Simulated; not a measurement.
All by the program, r2SCAN, independent particles, without spin-orbit coupling, without spin polarisation; meshes and broadenings differ.

Order these by electronic dielectric constant ε∞ (mean of the axes), highest first.
A. Bi2Te2Pb2S3 (P-3m1), 29.6 Å³ an atom
B. CsPbCl3 (Pm-3m), 35.2 Å³ an atom
C. TePb (Fm-3m), 33.7 Å³ an atom
D. BaTe (Fm-3m), 39.7 Å³ an atom

C (23.46), A (16.99), D (6.04), B (3.87).

For reference: TePb, least direct gap 1.02 eV, ε∞ = 23.46 along the first axis, strongest peak along the first axis at 2.21 eV; Bi2Te2Pb2S3, least direct gap 0.63 eV, ε∞ = 17.42 along the first axis, strongest peak along the first axis at 2.59 eV; CsPbCl3, least direct gap 2.29 eV, ε∞ = 3.87 along the first axis, strongest peak along the first axis at 15.18 eV; BaTe, least direct gap 2.13 eV, ε∞ = 6.04 along the first axis, strongest peak along the first axis at 5.62 eV.

Wall times in the study that this comes from, which may hold more runs than are used here, on shared hosts:

| run | level | formula | atoms | k-mesh | cutoff | dense mesh | hardware | wall time |
| --- | --- | --- | --- | --- | --- | --- | --- | --- |
| SCF and bands | PBE | TePb | 2 | 6×6×6 | 420 eV | – | 4 threads of AMD EPYC 9R14 (Zen 4) | 0.78 s |
| SCF and optical response | r2SCAN | TePb | 2 | 6×6×6 | 500 eV | 8×8×8 | 4 threads of AMD EPYC 9R14 (Zen 4) | 22 s |
| SCF and bands | PBE | Bi2Te2Pb2S3 | 9 | 6×6×2 | 420 eV | – | 4 threads of Intel Xeon 6975P-C (Granite Rapids) | 6.1 s |
| SCF and optical response | r2SCAN | Bi2Te2Pb2S3 | 9 | 6×6×2 | 500 eV | 6×6×2 | 4 threads of Intel Xeon 6975P-C (Granite Rapids) | 1.9 min |
| SCF and bands | PBE | CsPbCl3 | 5 | 4×4×4 | 420 eV | – | 4 threads of Arm Neoverse V1 | 3.2 s |
| SCF and optical response | r2SCAN | CsPbCl3 | 5 | 4×4×4 | 500 eV | 4×4×4 | 4 threads of Arm Neoverse V1 | 34 s |
| SCF and bands | PBE | BaTe | 2 | 6×6×6 | 420 eV | – | 4 threads of Intel Xeon 6975P-C (Granite Rapids) | 2 s |
| SCF and optical response | r2SCAN | BaTe | 2 | 6×6×6 | 500 eV | 8×8×8 | 4 threads of Intel Xeon 6975P-C (Granite Rapids) | 9.3 s |
